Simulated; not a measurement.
# Ru_Al (−1) in a 80-atom cell of Al2O3 (R-3c), part 2 of 2

How does the lattice of Al2O3 (R-3c) respond to Ru_Al at charge −1, and which states lie at the filling edge? The model is a cell of 80 host atoms with 1 Al taken out and 1 Ru put in.

Plane-wave PAW DFT, PBEsol; relaxation and single points of a defect supercell at fixed charge in a uniform background.

So far: Set-up; Geometry, PBEsol.

**3. Single point on the relaxed structure**

Level of this step: plane-wave PAW DFT, PBEsol; single point of a charged defect supercell on the structure relaxed with PBEsol; PAW set soft_1.

Defect states can disperse in a cell of this size, so the energy is taken again at a 2×2×2 shifted mesh, on the relaxed structure. This run also reports how far each state near the gap is spread.

The sampling is now a 2×2×2 shifted mesh.

Input file qm1.point/input.yaml:

```yaml
crystal:
  checkpoint: "../qm1.relax.run"
  host: checkpoint
total_charge: -1
basis:
  ecutwfc: 420
  xc_grid: 2
hamiltonian:
  xc: pbesol
  pseudopotentials: { kind: paw, paw: { folder: soft_1 }, xc_functional: pbe }
kpoints:
  mp_grid: { grid: [2, 2, 2], shift: [0.5, 0.5, 0.5] }
scf:
  occupations: { method: fermi_dirac, width: 0.01 }
  max_iter: 60
output:
  forces: true
  eigenvalues: true
  charged_corrections:
    epsilon: [3.29, 3.29, 3.26]
    static_epsilon: [9.66, 9.66, 11.75]
    defect_position: [0.426023, 0.426023, 0.426023]
  eigenstates: { localisation: true }
  populations: true
  band_densities: [{ bands: [v1, v1] }, { bands: [c1, c1] }]
  write_density: true
  write_potential: true
  volumetric_format: npy
checkpoint:
  read: "../qm1.relax.run"
  write: "../qm1.point.run"
  compress: false
  write_wavefunctions: false
  write_every: 100000
```

Launch:

```bash
$ dft run input.yaml --threads 4 --pin off --max-ram 15073MiB --backend cpu --events-out ev --progress --plain --runs-dir out
```

Numbers of over 12 decimals in the logs are rounded to 6 here.

The log of the run:

```text
[...]
crystal.checkpoint: the structure is that of <dir>, a `relax` run, at its step 5: its result, under pbesol at a charge of -1 e; 80 atoms read, 0 with a starting moment; crystal.structure_sha256 for this input is
[...]
Crystal: 80 atoms, lattice volume = 684.717 Å³
Basis set: ecut = 420 eV, 13355 PW (Γ), exchange–correlation on 144×144×144 points (8 copies of the dense FFT grid, shifted against one another)
Bands: 279, of which v1, the nominal top of the filled ones, is band 199 counted from 1 (198 counted from 0)
Symmetry: 1 space group operations
[...]
k-points: 4 of 8 (time reversal used)
[...]
Stability of the state it starts from, as read at its close in the unpolarized treatment: not read negative (Ritz values of 1 − χ₀K, real part plus size of imaginary part, from 1.1 to 1.6, by its mixing steps under no symmetry)
[...]
iter 1 solved again at ethr=1.75e-7 eV; its pass at ethr=3.10e-3 eV (dr2=6.98e-4 eV) is discarded
[...]
SCF iter   6: F=-49105.152567 eV  HF=-49105.152567 eV  |F-HF|=6.77e-10  |Δ(HF+E_count)|=  4.66e-10  Δρ=5.66e-7  dr2=2.05e-9  ethr=6.33e-12  ⟨swp⟩=11.5  Hψ=7328  notcnv=0
SCF 1 converged in 6 iterations: F = -49105.152567 eV  dr2 = 2.05e-9
[...]
SCF converged after 6 iterations
Free energy (F): -49105.152567 eV
[...]
Internal energy: -49105.152567 eV  (E = F + TS)
E sigma→0 (E₀):  -49105.152567 eV
Fermi energy:    12.649068 eV
[...]
--- Forces (eV/Å), atoms counted from 1 ---
  atom   1  Al     0.00004377    -0.00017959     0.00009004
  atom   2  Ru     0.00016431     0.00038860    -0.00492350
  [... 15 atoms left out ...]
  atom  18  O      0.00644222     0.00403487    -0.00326613
  [... 1 atom left out ...]
  atom  20  O     -0.01967055     0.00212378     0.01425565
  [... 4 atoms left out ...]
  atom  25  O      0.00097418    -0.00939294    -0.00401847
  atom  26  O      0.01209333     0.01482044     0.01460002
  [... 20 atoms left out ...]
  atom  47  O     -0.00785955     0.00443891    -0.00456830
  [... 1 atom left out ...]
  atom  49  O      0.00789780    -0.01658529     0.01465790
  [... 3 atoms left out ...]
  atom  53  Al    -0.01246431     0.01017495     0.00603498
  [... 9 atoms left out ...]
  atom  63  Al    -0.00151105    -0.01582303     0.00569619
  [... 17 atoms left out ...]
  max |Σ_I F_I| component: 2.52e-6 eV/Å
[...]
F Makov-Payne    = n/a  (the rows are of the electrons' constant alone; dft place-levels tells what screens the charge)
[...]
--- Band table (eV) ---
[...]
[... further k-points left out ...]
--- Löwdin populations: 80 sites ---
  site symbol       q [e]
     0     Al      1.7746
     1     Ru     15.3340
  [... 15 atoms left out ...]
    17      O      6.7354
  [... 1 atom left out ...]
    19      O      6.7499
  [... 4 atoms left out ...]
    24      O      6.7354
    25      O      6.7499
  [... 20 atoms left out ...]
    46      O      6.7354
  [... 1 atom left out ...]
    48      O      6.7499
  [... 3 atoms left out ...]
    52     Al      1.7643
  [... 9 atoms left out ...]
    62     Al      1.7643
  [... 17 atoms left out ...]
  spilling = 0.007824 (of n_electrons = 398.000000)
--- Band densities, each state counted as filled ---
  window                                       electrons  max residual (eV)  cut levels
  bands: [v1, v1]                               2.000000             2.3e-9           0
  bands: [c1, c1]                               2.000000             2.7e-5           0
```

It took 58 s on 4 threads of Arm Neoverse V2, shared host; peak memory 3.7 GiB; 3.6 min of CPU time.

Under PBEsol at a 2×2×2 shifted mesh the largest force component on this structure is 0.02 eV/Å.

States next to the filling edge at the first k-point, on the run's own zero (eigenstates.tsv). The participation number counts the atoms that a state is spread over, of 80; bands count from 0.

| spin | band | energy (eV) | occupation | participation | largest share on | share |
| --- | --- | --- | --- | --- | --- | --- |
| both | 193 | 7.592 | 2.00 | 27.6 | O18 | 0.08 |
| both | 194 | 7.755 | 2.00 | 36.2 | O20 | 0.05 |
| both | 195 | 7.782 | 2.00 | 27.5 | O49 | 0.07 |
| both | 196 | 11.221 | 2.00 | 1.8 | Ru2 | 0.73 |
| both | 197 | 11.230 | 2.00 | 1.8 | Ru2 | 0.73 |
| both | 198 | 11.232 | 2.00 | 2.0 | Ru2 | 0.71 |
| both | 199 | 14.075 | 0.00 | 2.4 | Ru2 | 0.64 |
| both | 200 | 14.080 | 0.00 | 2.4 | Ru2 | 0.64 |
| both | 201 | 14.152 | 0.00 | 79.1 | O36 | 0.01 |
| both | 202 | 15.624 | 0.00 | 78.3 | O16 | 0.01 |
| both | 203 | 16.631 | 0.00 | 64.4 | Al12 | 0.02 |

Under PBEsol at the first k-point of a 2×2×2 shifted mesh, the highest filled state is spread over 2 of 80 atoms, and the lowest empty one, 2.84 eV above it, is spread over 2 of 80 atoms.

Löwdin populations of the atoms near the centre, and their excess over far atoms of the same element, which can also hold differences between inequivalent host sites (the log counts sites from 0):

| atom | distance from the centre (Å) | electrons | excess |
| --- | --- | --- | --- |
| Ru2 | 0.09 | 15.334 | - |
| O49 | 2.02 | 6.750 | -0.028 |
| O20 | 2.02 | 6.750 | -0.028 |
| O26 | 2.02 | 6.750 | -0.028 |
| O18 | 2.12 | 6.735 | -0.043 |
| O47 | 2.12 | 6.735 | -0.043 |
| O25 | 2.13 | 6.735 | -0.043 |
| Al1 | 2.63 | 1.775 | 0.021 |

Smooth density of the highest filled band in the ac plane at fractional y = 0.426, through the centre, with atoms of Ru and O and Al within 0.45 Å of it.

Ten steps, logarithmic in the rise over the least value, from '_' (0.0 Å⁻³) to '@' (1.0 Å⁻³), each cell a mean:
```
__________________________________________________________
__________________________________________________________
__________________________________________________________
__________________________________________________________
__________________________________________________________
__________________________________________________________
__________....____..______________________________________
__________..::--....______________________________________
____________..::::________________________________________
________________________..________________________________
______________..::--..::----..____________________________
______________..--++**==****==::__________________________
________________..==####@@@@##==::________________________
________________..==##@@@@@@%%++--..______________________
____________..__..==##@@@@%%**==::..______________________
__________________::++####++##++::________________________
____________________..----::--==--..______________________
______________________________..::..______________________
__________________________....____________________________
__________________________......::..______________________
________________________________::::..____________________
__________________________________....____________________
__________________________________________________________
__________________________________________________________
```
Columns run along a (10.3 Å), rows up along c (10.3 Å). Atoms in or near the plane, at fractional coordinates: Ru at (0.42, 0.42), O at (0.03, 0.22), O at (0.28, 0.13), Al at (0.43, 0.93), O at (0.03, 0.72), O at (0.26, 0.64), Al at (0.93, 0.43), O at (0.53, 0.21), O at (0.78, 0.12), Al at (0.93, 0.93), O at (0.53, 0.72), O at (0.78, 0.62).

Smooth density of the lowest empty band in the ac plane at fractional y = 0.426, through the centre, with atoms of Ru and O and Al within 0.45 Å of it.

Ten steps, logarithmic in the rise over the least value, from '_' (0.00 Å⁻³) to '@' (0.75 Å⁻³), each cell a mean:
```
__________________________________________________________
__________________________________________________________
__________________________________________________________
__________________________________________________________
__________......__________________________________________
__________......__________________________________________
____________....__________________________________________
______________..::::______________________________________
______________::====::____________________________________
________________::::..____________________________________
__________________--++==::________________________________
__________________--%%@@**--______________________________
________________::==##@@@@**==..__________________________
________________..++%%@@@@@@##==..________________________
__________________..++##@@@@##==::________________________
____________________..==##@@##--..________________________
______________________..--****==..________________________
__________________________..::....________________________
__________________________::====::________________________
____________________________..--::..______________________
____________________________....__________________________
____________________________........______________________
________________________________....______________________
__________________________________________________________
```
Columns run along a (10.3 Å), rows up along c (10.3 Å). Atoms in or near the plane, at fractional coordinates: Ru at (0.42, 0.42), O at (0.03, 0.22), O at (0.28, 0.13), Al at (0.43, 0.93), O at (0.03, 0.72), O at (0.26, 0.64), Al at (0.93, 0.43), O at (0.53, 0.21), O at (0.78, 0.12), Al at (0.93, 0.93), O at (0.53, 0.72), O at (0.78, 0.62).

Electrostatic potential energy in the ac plane at fractional y = 0.426, through the centre, with atoms of Ru and O and Al within 0.45 Å of it. With pseudopotentials it is smooth inside the atoms' cores, unlike the true potential.

Values in eV, 13 rows by 16 columns, each cell a mean:
```
  6  13  13  11   9  -2   8   2   6  13  13  11   9  -2   8   2
 -2  11  12   7   5   6   0   2  -2  11  11   7   5   6   0   2
  5  11  12   6  -3   2   8   2   5  11  12   5  -4   1   8   2
-17   7  12   5  -8   2   9  -8 -17   7  12   9  -3   2   9  -8
 -3   3   9   8 -18  -8  12  12  -3   3   9   8 -20 -12  11  11
 14  12  10  11   9   4  10  14  14  12  10  10   7  -3   8  13
 11  14  13  12   9 -16 -22  -4  13  14  13  12   9  -3   0   1
  0  12  13   9   8  -7 -26 -26  -3  13  13  10   8   2   5   8
 -1  10  11   5  -1   5  -3 -18  -6  12  12   5   0   6   4  -2
 -2  11  12   9  -1  -1   8   2   3  12  13   9  -1  -1   8  -4
-20   1  11   7 -16  -1  10   0 -22   1  11   7 -16  -1  10   2
 11   9   9  10  -6 -13  11  14   8   6   9  10  -6 -14  10  13
 13  13  12  11   9   0   1   8  13  14  12  11   9   0   1   8
```
Columns run along a (10.3 Å; values clipped at the 3rd and 97th percentile), rows up along c (10.3 Å). Atoms in or near the plane, at fractional coordinates: Ru at (0.42, 0.42), O at (0.03, 0.22), O at (0.28, 0.13), Al at (0.43, 0.93), O at (0.03, 0.72), O at (0.26, 0.64), Al at (0.93, 0.43), O at (0.53, 0.21), O at (0.78, 0.12), Al at (0.93, 0.93), O at (0.53, 0.72), O at (0.78, 0.62).

From the caveats of place-levels on the PBEsol run of this state at a 2×2×2 shifted mesh, each cut to its opening words:

- charge −1: the far atoms show a dipole or second moment of the defect's charge, for which the correction takes or leaves out 0.054 eV: further moments aren't read, and [...]

**4. Summary of results**

```json
{"charge": "−1", "total moment": "none, the run has no spin polarisation", "energy gained in the first finished relaxation of this state as set up": "4.11 eV, from the randomly displaced start", "largest displacement from the ideal sites": "0.16 Å", "neighbours of Ru2": "O 2.06, O 2.06, O 2.06, O 2.06, O 2.07, O 2.07 Å", "correction by place-levels, image charge and alignment (PBEsol)": "-0.03 eV", "move of Ru2 off its site": "0.09 Å", "highest filled state at the first k-point": "spread over 2 of 80 atoms", "lowest empty state at the first k-point": "2.84 eV above it, spread over 2 of 80 atoms"}
```

What this shows: At charge −1 the cell relaxes by 4.11 eV from its start (a figure that depends in part on that start) in its first finished relaxation; after the last one (PBEsol) atoms stand up to 0.16 Å from the ideal sites; at the first k-point the highest filled state is spread over 2 of 80 atoms and the lowest empty one lies 2.84 eV above it. place-levels (PBEsol) holds charge −1 at 0 μB (lowest), 2 μB (1.93 eV over the lowest) and 4 μB (2.97 eV over the lowest), and puts (0/−1) at 3.36 eV above the valence top, with a gap of 6.04 eV. The energy fell by 4.113 eV from the randomly displaced start; against the sites as typed, O26 ends farthest off, by 0.16 Å, once the mean shift is taken out. Against a neutral run at the same places, place-levels reads the difference in charge as narrow (0.91 Å where it is widest against the cell, wide from 1.36 Å); the carrier so read can be that of either run. Limits: PBEsol makes the gap too small and tends to spread out bound carriers; spin–orbit coupling, which can matter with heavy atoms, is left out.

[Logs are printed without paths, hosts, clocks, repeated set-up lines and the standing remarks that a program may print on its own settings, such as how far it seeks lower states.]

[Hosts, paths, dates, database ids (printed as entryN), source tags and the programs' standing remarks are cut or masked in the printed files.]

[A defect's name tells the site on which it was built; relaxed atoms can leave that site.]

[For some hosts the program warned that the k-mesh of the response run may be too coarse for force constants and the static dielectric constant; such warnings are not shown here.]
